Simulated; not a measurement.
Records of electronic-structure calculations.

```
Polarisability and absorbance of two-dimensional MgVBr2O (model structure)
1.0
     4.34413    0.00000    0.00000
     0.00000    3.97054    0.00000
     0.00000    0.00000   30.75485
Br V Mg O
2 1 1 1
Direct
  0.49947 0.50000 0.37212
  0.49948 0.50000 0.25358
  0.49947 0.00000 0.31285
  0.99947 0.50000 0.31284
  0.99947 0.00000 0.31284
# method: DFT, PBE+U, plane-wave PAW, default files, scalar-relativistic, independent-particle optical response without local fields (and 2 further levels or steps)
# program: unnamed code
# settings of one run: response mesh 10×10×1, line width 0.1 eV, cutoff 420 eV, Gaussian occupations, smearing width 0.02 eV, geometry relaxed, collinear spin, starting moments 0 0 2 0 0 μB
# cost: 3 runs, 6 min in all on 4 threads of Arm Neoverse V2, shared host (the runs of this entry)
# notes: The run is spin-polarised, with a total moment of 3.00 μB a cell (absolute 3.14). Values taken over the cell’s volume include its vacuum. The program’s warnings: optics gap not shown off mesh and structure snapped to symmetry. Excitons and phonon-assisted transitions are missing, and so are local fields. The magnetic state comes from one start and need not be the lowest.
# gap on the path: 2.45 eV
# static polarisability along x: 1.43 Å
# onset (0.5 % absorbance, or the direct gap if higher): 4.24 eV
# strongest absorbance peak: 10.3 eV
# peak absorbance: 15.3 %
```

[Logs are printed without paths, hosts, clocks, repeated set-up lines and the standing remarks that a program may print on its own settings, such as how far it seeks lower states.]

[Hosts, paths, dates, database ids (printed as entryN), source tags and the programs' standing remarks are cut or masked in the printed files.]
